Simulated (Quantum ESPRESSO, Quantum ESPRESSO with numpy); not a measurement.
# Band extrema and thermoelectric coefficients of CaF2 (Fluorite)

Aim: where do the bands of CaF2 (Fluorite) have their extrema, how heavy are electrons and holes, and what Seebeck coefficient follows?

Method: DFT LDA, scalar-relativistic, plane waves, PseudoDojo norm-conserving pseudopotentials, in Quantum ESPRESSO 7.5.

Report form: the programs' logs are mostly left out.

## 1. The structure

Symmetry: Fm-3m, No. 225, cubic system. Conventional cell: a = 5.462 Å, b = 5.462 Å, c = 5.462 Å, α = 90.00°, β = 90.00°, γ = 90.00°. Nearest to Ca lie 8 F at 2.37 Å. Nearest to F lie 4 Ca at 2.37 Å. Farther neighbours and most contacts between anions are not listed.

As a file:

```cif
data_structure
_symmetry_space_group_name_H-M 'P 1'
_symmetry_Int_Tables_number 1
_cell_length_a 3.8622
_cell_length_b 3.8622
_cell_length_c 3.8622
_cell_angle_alpha 60.000
_cell_angle_beta 60.000
_cell_angle_gamma 60.000
_cell_volume 40.74
loop_
_atom_site_label
_atom_site_type_symbol
_atom_site_fract_x
_atom_site_fract_y
_atom_site_fract_z
_atom_site_occupancy
Ca1 Ca 0.00000 0.00000 0.00000 1
F2 F 0.25000 0.25000 0.25000 1
F3 F 0.75000 0.75000 0.75000 1
```

## 2. A first look on a coarse mesh

A cheap first run: it tells metal from semiconductor and sets the mesh and the occupations of what follows.

Contents of probe.in:

```
 &control
    calculation='scf',
    prefix='x',
    outdir='./tmp',
    pseudo_dir='./pseudo',
    tprnfor=.true.,
    tstress=.true.,
    verbosity='high',
 /
 &system
    ibrav=0,
    nat=3,
    ntyp=2,
    ecutwfc=84.0,
    occupations='smearing',
    smearing='gaussian',
    degauss=0.01,
 /
 &electrons
    conv_thr=1.0d-07,
    mixing_beta=0.7,
    electron_maxstep=100,
 /
ATOMIC_SPECIES
 Ca     40.0780  Ca.upf
 F      18.9984  F.upf
CELL_PARAMETERS angstrom
     0.000000000    2.731000000    2.731000000
     2.731000000    0.000000000    2.731000000
     2.731000000    2.731000000    0.000000000
ATOMIC_POSITIONS crystal
 Ca     0.000000000   0.000000000   0.000000000
 F      0.250000000   0.250000000   0.250000000
 F      0.750000000   0.750000000   0.750000000
K_POINTS automatic
 6 6 6 0 0 0
```

Started as:

```sh
$ OMP_NUM_THREADS=1 mpirun -n 8 pw.x -nk 8 -in probe.in > probe.out
```

Run time: 2.3 s. Hardware: 8 MPI ranks of Intel Xeon 6975P-C (Granite Rapids), shared host; peak memory 0.08 GiB; 16 s of CPU time.

This step gave:

| Property | Result |
| --- | --- |
| free energy | -2397.3337 eV |
| energy per atom | -799.1112 eV |
| volume per atom | 13.58 Å³ |
| pressure | -6.745 GPa |
| gap on the ground-state mesh | 6.947 eV |

The cell starts stretched (-6.7 GPa), and the mesh shows a gap of 6.95 eV.

## 3. Ground state

The self-consistent density of the unstrained cell, on which its band runs build.

scf.in, as its differences from probe.in of step 2:

```diff
@@ -7,3 +7,2 @@
     tstress=.true.,
-    verbosity='high',
  /
@@ -14,8 +13,7 @@
     ecutwfc=84.0,
-    occupations='smearing',
-    smearing='gaussian',
-    degauss=0.01,
+    occupations='fixed',
+    nbnd=14,
  /
  &electrons
-    conv_thr=1.0d-07,
+    conv_thr=1.0d-12,
     mixing_beta=0.7,
@@ -35,2 +33,2 @@
 K_POINTS automatic
- 6 6 6 0 0 0
+ 8 8 8 0 0 0
```

Started as:

```sh
$ OMP_NUM_THREADS=1 mpirun -n 8 pw.x -nk 8 -in scf.in > scf.out
```

Run time: 4.3 s. Hardware: 8 MPI ranks; peak memory 0.08 GiB.

This step gave:

* pressure: -6.708 GPa

At this level the gap is 6.95 eV on the k-mesh of the self-consistent run, which can miss the band edges.

## 4. Band mesh and path

A mesh of 18×18×18 points at fixed density shows where the extrema lie and feeds the interpolation.

nscf.in, as its differences from scf.in of step 3:

```diff
@@ -1,3 +1,4 @@
  &control
-    calculation='scf',
+  verbosity = 'high'
+    calculation='nscf',
     prefix='x',
@@ -5,6 +6,5 @@
     pseudo_dir='./pseudo',
-    tprnfor=.true.,
-    tstress=.true.,
  /
  &system
+  nbnd = 21
     ibrav=0,
@@ -14,5 +14,6 @@
     occupations='fixed',
-    nbnd=14,
  /
  &electrons
+  diago_full_acc = .true.
+  diago_thr_init = 1.0d-9
     conv_thr=1.0d-12,
@@ -33,2 +34,2 @@
 K_POINTS automatic
- 8 8 8 0 0 0
+ 18 18 18 0 0 0
```

Started as:

```sh
$ OMP_NUM_THREADS=1 mpirun -n 8 pw.x -nk 8 -in nscf.in > nscf.out
```

Wall time 11 s (8 MPI ranks); peak memory 0.08 GiB; 88 s of CPU time.

Numbers from this step:

```yaml
gap_on_the_band_mesh: 6.948 eV
```

## 5. Effective masses

The curvature is taken from levels at small steps around each extremum, in 13 directions and at two step lengths.

bands.in, as its differences from nscf.in of step 4:

```diff
@@ -2,3 +2,3 @@
   verbosity = 'high'
-    calculation='nscf',
+    calculation='bands',
     prefix='x',
@@ -33,3 +33,12 @@
  F      0.750000000   0.750000000   0.750000000
-K_POINTS automatic
- 18 18 18 0 0 0
+K_POINTS crystal
+ 159
+   0.000000000  0.000000000  0.000000000 1
+   0.000000000  0.003477217  0.003477217 1
+   0.003477217  0.000000000  0.003477217 1
+   0.003477217  0.003477217  0.000000000 1
+   0.002458764  0.002458764  0.004917528 1
+  -0.002458764  0.002458764  0.000000000 1
+   0.002458764  0.004917528  0.002458764 1
+  -0.002458764  0.000000000  0.002458764 1
+      [... 151 more points cut here ...]
```

Started as:

```sh
$ OMP_NUM_THREADS=1 mpirun -n 8 pw.x -nk 8 -in bands.in > bands.out
```

Elapsed: 9.7 s, on 8 MPI ranks; peak memory 0.08 GiB; 75 s of CPU time.

Numbers from this step:

| Quantity | Value |
| --- | --- |
| gap | 6.948 eV |
| least direct gap at the extrema | 7.206 eV |

Principal masses from central differences at 0.008 and 0.03 1/Å; none where several bands meet, where no mass tensor could be fitted or where the gap at the point is too small for a parabola; 0.04 and 0.08 1/Å away from Γ, extrapolated to zero step, since the plane-wave count jumps with k. Band extrema:

```tsv
band	point	k1	k2	k3	valleys in the zone	degeneracy	E - E_VBM (eV)	direct gap there (eV)	m1 (m_e)	m2 (m_e)	m3 (m_e)	DOS mass of one valley (m_e)	conductivity mass (m_e)	non-parabolicity (1/eV)
conduction	Γ	0	0	0	1	1	6.948	7.206	0.545	0.545	0.545	0.545	0.545	-
conduction	X	0	0.5	0.5	3	1	7.899	7.899	1.55	1.87	1.87	1.75	1.75	-
valence	X	0	0.5	0.5	3	1	0	7.899	0.783	7.24	7.24	3.45	1.93	-
```

Cartesian directions of the cell. Directional masses, by row:

```tsv
band	point	branch from the edge	offset from the edge (eV)	m along 100 (m_e)	m along 010 (m_e)	m along 001 (m_e)	m along 110 (m_e)	m along 101 (m_e)	m along 011 (m_e)	m along 111 (m_e)
conduction	Γ	1	0	0.545	0.545	0.545	0.545	0.545	0.545	0.545
conduction	X	1	0	1.55	1.87	1.87	1.7	1.7	1.87	1.75
valence	X	1	0	0.783	7.24	7.24	1.41	1.41	7.24	1.93
```

The band alignment (eV, zero at the valence-band maximum):

```tsv
	energy (eV)
conduction Γ	6.95
conduction X	7.90
valence X	0.00
```

The refined gap is 6.948 eV, within a few meV of the value on the ground-state mesh.

## 6. Boltzmann transport at constant relaxation time

Boltzmann transport with one relaxation time: doping only moves the chemical potential, and τ drops out of the Seebeck and Hall coefficients.

This step: DFT LDA, scalar-relativistic, plane waves, PseudoDojo norm-conserving pseudopotentials (Quantum ESPRESSO with numpy post-processing).

Numbers from this step:

```
hole density-of-states mass at 300 K     : 7.42 m_e, all valleys
electron density-of-states mass at 300 K : 0.552 m_e, all valleys; rough where light
gap used                                 : 6.948 eV
```

Rigid bands, constant relaxation time; rows that the mesh does not resolve are left out; x, y and z agree. Transport, by row, the first 40 of 48 rows:

```tsv
T (K)	doping (cm^-3, + holes)	mu - E_VBM (eV)	S x (uV/K)	sigma/tau x (1/(Ω m s))	kappa_e/tau x (W/(m K s))	S² sigma/tau x (W/(m K² s))	R_H, B along z (cm³/C)	Lorenz number (1e-8 V²/K²)	conductivity mass (m_e)	minority/majority carriers	mean S with tau ~ 1/DOS (uV/K)
300	-1.00e21	7.55	-17.1	4.18e19	3.05e14	1.23e10	-0.00625	2.43	0.674	7.40e-128	-7.6
300	-3.00e20	7.231	-37.5	1.41e19	1.00e14	1.98e10	-0.0208	2.38	0.601	5.60e-122	-22.8
300	-1.00e20	7.084	-75	4.90e18	3.31e13	2.76e10	-0.0625	2.25	0.575	5.00e-119	-49.1
300	-3.00e19	7.001	-142.6	1.50e18	9.18e12	3.06e10	-0.208	2.04	0.562	4.20e-117	-108.3
300	-1.00e19	6.955	-224.1	5.05e17	2.91e12	2.54e10	-0.624	1.92	0.558	7.20e-116	-183.4
300	-3.00e18	6.918	-322.8	1.52e17	8.51e11	1.58e10	-2.08	1.87	0.556	1.00e-114	-278.8
300	-1.00e18	6.888	-416	5.07e16	2.81e11	8.77e9	-6.24	1.85	0.556	9.70e-114	-370.9
300	-1.00e17	6.828	-613.8	5.07e15	2.80e10	1.91e9	-62.4	1.84	0.556	1.00e-111	-568.1
300	1.00e17	0.2205	948.1	1.37e15	7.73e9	1.23e9	28.4	1.88	2.06	1.00e-111	890.2
300	1.00e18	0.161	749.7	1.37e16	7.73e10	7.70e9	2.84	1.88	2.06	1.00e-113	691.8
300	3.00e18	0.1326	655.1	4.11e16	2.32e11	1.76e10	0.947	1.88	2.06	1.10e-114	597.2
300	1.00e19	0.1013	551.5	1.37e17	7.73e11	4.17e10	0.284	1.88	2.06	1.00e-115	493.7
300	3.00e19	0.0726	457.3	4.10e17	2.32e12	8.58e10	0.0946	1.89	2.06	1.10e-116	399.7
300	1.00e20	0.0402	355.1	1.36e18	7.75e12	1.72e11	0.0284	1.89	2.07	9.40e-118	298.3
300	3.00e20	0.0084	264.6	4.05e18	2.33e13	2.83e11	0.00942	1.92	2.09	9.20e-119	210
300	1.00e21	-0.0338	173.4	1.32e19	7.78e13	3.95e11	0.00276	1.97	2.14	5.40e-120	126
600	-1.00e21	7.545	-34.5	4.16e19	5.94e14	4.94e10	-0.00625	2.38	0.677	6.80e-64	-14.8
600	-3.00e20	7.224	-73.1	1.40e19	1.87e14	7.45e10	-0.0208	2.23	0.606	1.10e-60	-45.5
600	-1.00e20	7.068	-133.4	4.84e18	5.95e13	8.62e10	-0.0625	2.05	0.582	6.90e-59	-96.6
600	-3.00e19	6.966	-220.8	1.48e18	1.70e13	7.19e10	-0.208	1.92	0.573	1.70e-57	-178.1
600	-1.00e19	6.898	-310.2	4.94e17	5.55e12	4.76e10	-0.625	1.87	0.57	1.90e-56	-265.1
600	-3.00e18	6.831	-412.1	1.49e17	1.65e12	2.52e10	-2.08	1.85	0.569	2.30e-55	-365.9
600	-1.00e18	6.773	-506.2	4.96e16	5.49e11	1.27e10	-6.25	1.85	0.569	2.10e-54	-459.7
600	-1.00e17	6.654	-704.4	4.96e15	5.49e10	2.46e9	-62.5	1.84	0.568	2.10e-52	-657.7
600	1.00e17	0.5015	1052	1.20e15	1.39e10	1.32e9	23.7	1.93	2.36	2.10e-52	985.2
600	1.00e18	0.3824	853.6	1.20e16	1.39e11	8.71e9	2.37	1.93	2.36	2.10e-54	786.7
600	3.00e18	0.3256	759	3.58e16	4.16e11	2.07e10	0.789	1.93	2.36	2.30e-55	692.1
600	1.00e19	0.2633	655.3	1.20e17	1.39e12	5.13e10	0.237	1.93	2.36	2.10e-56	588.4
600	3.00e19	0.2063	560.8	3.58e17	4.16e12	1.13e11	0.0788	1.94	2.36	2.30e-57	493.9
600	1.00e20	0.1433	457.5	1.19e18	1.39e13	2.50e11	0.0236	1.94	2.36	2.10e-58	390.8
600	3.00e20	0.0846	364.4	3.56e18	4.16e13	4.72e11	0.00777	1.95	2.38	2.20e-59	297.9
600	1.00e21	0.0157	265.6	1.16e19	1.39e14	8.21e11	0.00224	1.99	2.42	1.80e-60	199.6
900	-1.00e21	7.534	-52.9	4.09e19	8.73e14	1.15e11	-0.00629	2.37	0.688	2.30e-42	-20.2
900	-3.00e20	7.21	-104.5	1.38e19	2.62e14	1.50e11	-0.0208	2.12	0.614	5.00e-40	-68.2
900	-1.00e20	7.041	-176.5	4.76e18	8.38e13	1.48e11	-0.0625	1.96	0.593	1.30e-38	-133.8
900	-3.00e19	6.915	-270.7	1.45e18	2.44e13	1.06e11	-0.208	1.87	0.585	2.20e-37	-224.3
900	-1.00e19	6.82	-362.5	4.84e17	8.05e12	6.36e10	-0.625	1.85	0.582	2.30e-36	-314.7
900	-3.00e18	6.723	-465.2	1.45e17	2.40e12	3.15e10	-2.08	1.84	0.581	2.60e-35	-416.9
900	-1.00e18	6.637	-559.5	4.85e16	8.00e11	1.52e10	-6.25	1.83	0.581	2.40e-34	-511.1
900	-1.00e17	6.458	-757.8	4.85e15	8.00e10	2.79e9	-62.5	1.83	0.581	2.40e-32	-709.3
```

Mean of the diagonal. Table of Seebeck coefficient by p-type doping:

```tsv
p-type doping (cm^-3)	300 K (μV/K)	600 K (μV/K)	900 K (μV/K)
1.0e17	948	1052	1120
1.0e18	750	854	922
3.0e18	655	759	827
1.0e19	552	655	723
3.0e19	457	561	629
1.0e20	355	458	525
3.0e20	265	364	431
1.0e21	173	266	330
```

The density of states has structure finer than the step of the table below, so its rows give means over 0.25 eV, whole bins alone (the curve runs from -1.5 to 8.42 eV). Peaks (eV: height): -1.420: 5.37, -0.340: 11.0.

The density of states by energy, zero at the valence-band maximum; means over each step:

energy (eV), density of states (states/eV/cell) and a bar:
```
    -1.25        3.3 #############
    -1.00        3.7 ###############
    -0.75        4.7 ###################
    -0.50        6.3 ##########################
    -0.25        7.3 ##############################
     0.00        0.7 ###
     0.25        0.0 
     0.50        0.0 
     0.75        0.0 
     1.00        0.0 
     1.25        0.0 
     1.50        0.0 
     1.75        0.0 
     2.00        0.0 
     2.25        0.0 
     2.50        0.0 
     2.75        0.0 
     3.00        0.0 
     3.25        0.0 
     3.50        0.0 
     3.75        0.0 
     4.00        0.0 
     4.25        0.0 
     4.50        0.0 
     4.75        0.0 
     5.00        0.0 
     5.25        0.0 
     5.50        0.0 
     5.75        0.0 
     6.00        0.0 
     6.25        0.0 
     6.50        0.0 
     6.75        0.0 
     7.00        0.0 
     7.25        0.1 
     7.50        0.1 
     7.75        0.1 #
     8.00        0.9 ####
     8.25        2.6 ###########
```

Settings: bands on 18×18×18 points, 1247 star functions (5 a point), sums on 108×108×108; no shift of the gap.

The thermal density-of-states mass of electrons, 0.55 mₑ, agrees with 0.55 mₑ from the curvature and the valley count.

## 7. Results

* gap: 6.948 eV, indirect
* valence-band maximum: X
* conduction-band minimum: Γ
* electron masses (mₑ): 0.545, 0.545, 0.545
* hole masses (mₑ): 0.783, 7.24, 7.24
* hole valleys: 3
* Seebeck coefficient at 300 K, n-type 1e19 cm⁻³ (x, y, z): -224, -224, -224 µV/K
* Seebeck coefficient at 300 K, p-type 1e19 cm⁻³ (x, y, z): 552, 552, 552 µV/K

In words: CaF2 (Fluorite) has an indirect gap of 6.95 eV at this level, from X to Γ, with conductivity masses of 0.55 mₑ (from the curvature) for electrons and 1.9 mₑ for holes. The conduction valley is nearly isotropic. At 1e20 cm⁻³ and 300 K the power factor over τ is larger for holes, by a factor of 6.2; equal relaxation times are assumed, which favours heavy bands. Between 1e17 and 1e18 cm⁻³ the Seebeck coefficient of holes falls by 198 µV/K, the (k/e) ln 10 = 198 µV/K a decade of a non-degenerate gas. Holes in wide-gap halides tend to trap themselves and hop, and such crystals are hard to dope, so the p-type rows are formal. Semilocal functionals usually give gaps that are too small, and light masses that are too light along with them.

[Launcher and loader lines and one remark on files are left out of these logs.]

[Logs are printed without paths, hosts, clocks, repeated set-up lines and the standing remarks that a program may print on its own settings, such as how far it seeks lower states.]

[Hosts, paths, dates, database ids (printed as entryN), source tags and the programs' standing remarks are cut or masked in the printed files.]
